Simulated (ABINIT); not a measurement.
# Diamond (Fd-3m, 2 atoms a cell): G0W0 in ABINIT against the exchange cutoff, part 2 of 2

Aim: move the exchange cutoff of a G0W0 run on Diamond (Fd-3m, 2 atoms a cell) over a wide range.

ABINIT 10.8.3; PBE and many-body steps on it, plane waves. Known limits of the many-body steps: not at the basis limit.

So far. Step 2 (Screening, 8×8×8 mesh, 56 bands, screening to 261.2 eV): Local fields lower ε∞ by 7 %.

### Step 5. 14.8 Ha

Level of this step: G0W0 on PBE, plane waves, norm-conserving pseudopotentials (ABINIT).

The self-energy is evaluated for the states that the input lists, and the levels follow from it, in one-shot runs by the linearised quasiparticle equation.

File run.abi:

```
acell 3*1.0 Angstrom
rprim 
  -0.000000000000 1.783370000000 1.783370000000
  1.783370000000 -0.000000000000 1.783370000000
  1.783370000000 1.783370000000 0.000000000000
ntypat 1
znucl 6
natom 2
typat 1 1
xred 
  -0.000000000000 0.000000000000 0.000000000000
  0.250000000000 0.250000000000 0.250000000000
pp_dirpath "pseudos"
pseudos "C.upf"
ecut 37
ngkpt 8 8 8
nshiftk 1
shiftk 0 0 0
kptopt 1
chksymbreak 0
istwfk *1
occopt 1
irdwfk 1
optdriver 4
nband 56
gwcalctyp 0
ecutsigx 14.8
symsigma 1
nkptgw 2
kptgw 
  0.0000000000 0.0000000000 0.0000000000
  0.3750000000 0.3750000000 0.0000000000
bdgw 
  2 7
  3 6
ecuteps 9.6
irdscr 1
ppmodel 1
indata_prefix "in"
outdata_prefix "out"
tmpdata_prefix "tmp"
```

Command:

```
OMP_NUM_THREADS=1 mpirun -n 8 abinit run.abi > log
```

What it wrote:

```text
.Version 10.8.3 of ABINIT. v10.8.2 released Aug 2026.

 Symmetries : space group Fd -3 m (#227); Bravais cF (face-center cubic)
[... echo of the input left out ...]
== DATASET  1 ==================================================================
-   mpi_nproc: 8, omp_nthreads: 1 (-1 if OMP is not activated)

--- !DatasetInfo
iteration_state: {dtset: 1, }
dimensions: {natom: 2, nkpt: 29, mband: 56, nsppol: 1, nspinor: 1, nspden: 1, mpw: 869, }
cutoff_energies: {ecut:  37.0, pawecutdg:  -1.0, }
[...]
Band     E0 <VxcDFT>   SigX SigC(E0)      Z dSigC/dE  Sig(E)    E-E0       E
[...]
5  14.483 -14.094  -8.661  -4.677   0.842  -0.188 -13.458   0.636  15.119
        6  17.096 -13.238  -7.298  -5.217   0.843  -0.186 -12.628   0.610  17.706

== END DATASET(S) ==============================================================
================================================================================

 -outvars: echo values of variables after computation  --------
           etotal      0.0000000000E+00
            nband          56
             nkpt          29
          spgroup         227
 [... the other variables as echoed above ...]

 Calculation completed.
```

Elapsed: 4.3 s, on 8 MPI ranks of Arm Neoverse V1, shared host; peak memory 1.1 GiB.

Numbers from this step:

```
G0W0 gap on the points computed              : 5.448 eV
starting gap on the mesh                     : 4.190 eV
k of the valence top                         : 0, 0, 0
k of the conduction bottom                   : 0.375, 0.375, 0
least direct G0W0 gap on the computed points : 7.407 eV
```

The gap on the mesh goes from 4.19 eV to 5.45 eV, a correction of +1.26 eV.

### Step 6. 25.9 Ha

run.abi, as its differences from that of step 5:

```diff
@@ -26,3 +26,3 @@
 gwcalctyp 0
-ecutsigx 14.8
+ecutsigx 25.9
 symsigma 1
```

What it wrote:

```text
.Version 10.8.3 of ABINIT. v10.8.2 released Aug 2026.

 Symmetries : space group Fd -3 m (#227); Bravais cF (face-center cubic)
[... echo of the input left out ...]
== DATASET  1 ==================================================================
-   mpi_nproc: 8, omp_nthreads: 1 (-1 if OMP is not activated)

--- !DatasetInfo
iteration_state: {dtset: 1, }
dimensions: {natom: 2, nkpt: 29, mband: 56, nsppol: 1, nspinor: 1, nspden: 1, mpw: 869, }
cutoff_energies: {ecut:  37.0, pawecutdg:  -1.0, }
[...]
Band     E0 <VxcDFT>   SigX SigC(E0)      Z dSigC/dE  Sig(E)    E-E0       E
[...]
5  14.483 -14.094  -8.672  -4.677   0.842  -0.188 -13.467   0.627  15.110
        6  17.096 -13.238  -7.304  -5.217   0.843  -0.186 -12.633   0.605  17.701

== END DATASET(S) ==============================================================
================================================================================

 -outvars: echo values of variables after computation  --------
           etotal      0.0000000000E+00
            nband          56
             nkpt          29
          spgroup         227
 [... the other variables as echoed above ...]

 Calculation completed.
```

Wall time 4.3 s (8 MPI ranks); peak memory 1.1 GiB; 34 s of CPU time.

This step gave:

```
G0W0 gap on the points computed              : 5.465 eV
starting gap on the mesh                     : 4.190 eV
k of the valence top                         : 0, 0, 0
k of the conduction bottom                   : 0.375, 0.375, 0
least direct G0W0 gap on the computed points : 7.407 eV
```

Against the run before, the gap moves by +0.017 eV.

### Step 7. 37 Ha

run.abi, as its differences from that of step 6:

```diff
@@ -26,3 +26,3 @@
 gwcalctyp 0
-ecutsigx 25.9
+ecutsigx 37
 symsigma 1
```

What it wrote:

```text
.Version 10.8.3 of ABINIT. v10.8.2 released Aug 2026.

 Symmetries : space group Fd -3 m (#227); Bravais cF (face-center cubic)
[... echo of the input left out ...]
== DATASET  1 ==================================================================
-   mpi_nproc: 8, omp_nthreads: 1 (-1 if OMP is not activated)

--- !DatasetInfo
iteration_state: {dtset: 1, }
dimensions: {natom: 2, nkpt: 29, mband: 56, nsppol: 1, nspinor: 1, nspden: 1, mpw: 869, }
cutoff_energies: {ecut:  37.0, pawecutdg:  -1.0, }
[...]
Band     E0 <VxcDFT>   SigX SigC(E0)      Z dSigC/dE  Sig(E)    E-E0       E
[...]
5  14.483 -14.094  -8.673  -4.677   0.842  -0.188 -13.467   0.627  15.110
        6  17.096 -13.238  -7.304  -5.217   0.843  -0.186 -12.633   0.605  17.701

== END DATASET(S) ==============================================================
================================================================================

 -outvars: echo values of variables after computation  --------
           etotal      0.0000000000E+00
            nband          56
             nkpt          29
          spgroup         227
 [... the other variables as echoed above ...]

 Calculation completed.
```

It took 4.5 s on 8 MPI ranks; peak memory 1 GiB.

This step gave:

```
G0W0 gap on the points computed              : 5.467 eV
starting gap on the mesh                     : 4.190 eV
k of the valence top                         : 0, 0, 0
k of the conduction bottom                   : 0.375, 0.375, 0
least direct G0W0 gap on the computed points : 7.408 eV
```

Against the run before, the gap moves by +0.002 eV.

### Step 8. The runs together

Times are wall times on 8 MPI ranks of Arm Neoverse V1, shared host, good to a factor of about two. A run's time includes the screening step that it read.

```tsv
run	mesh	bands	screening cutoff (eV)	DFT gap (eV)	gap on the mesh (eV)	direct (eV)	ε∞ used	time
3.7 Ha	8×8×8	56	261.2	4.190	4.872	7.153	5.51	24 s
7.4 Ha	8×8×8	56	261.2	4.190	5.344	7.386	5.51	24 s
14.8 Ha	8×8×8	56	261.2	4.190	5.448	7.407	5.51	26 s
25.9 Ha	8×8×8	56	261.2	4.190	5.465	7.407	5.51	26 s
37 Ha	8×8×8	56	261.2	4.190	5.467	7.408	5.51	26 s
```

### Step 9. What came out

| Property | Result |
| --- | --- |
| 3.7 Ha | 4.872 eV |
| 7.4 Ha | 5.344 eV |
| 14.8 Ha | 5.448 eV |
| 25.9 Ha | 5.465 eV |
| 37 Ha | 5.467 eV |
| known limits | not at the basis limit |

In words: The setting moved: exchange cutoff. From 3.7 Ha to 37 Ha the gap moves by +0.59 eV. It holds to 0.03 eV from 14.8 Ha on. Bands and screening cutoff are coupled, so a series along one setting does not show full convergence. Below the screening cutoff the correlation part is cut too. Bands and cutoff are finite, so the gap is not at the basis limit. The miss can reach some tenths of an eV and take either sign; the mesh is an error of its own. In the G0W0 runs levels were corrected at 2 k points alone, so a gap called «on the mesh» is the least over those, and an edge elsewhere would be missed.

[Paths, hosts, dates, memory and timing lines, banners, echoed tables and standing remarks are left out of the program output.]

[Logs are printed without paths, hosts, clocks, repeated set-up lines and the standing remarks that a program may print on its own settings, such as how far it seeks lower states.]

[Runs of the session that timed out or met a known fault of the program may be left out.]

[Hosts, paths, dates, database ids (printed as entryN), source tags and the programs' standing remarks are cut or masked in the printed files.]

[G0W0 gaps are taken among the corrected bands and points alone; a level outside them can change the order at an edge.]

[Where the unnamed code stands beside ABINIT at settings called matched, ABINIT's density can come from a denser mesh and the files from another edition; pairs whose starting gaps differed by over 0.03 eV were left out, so agreement reads better than it is.]
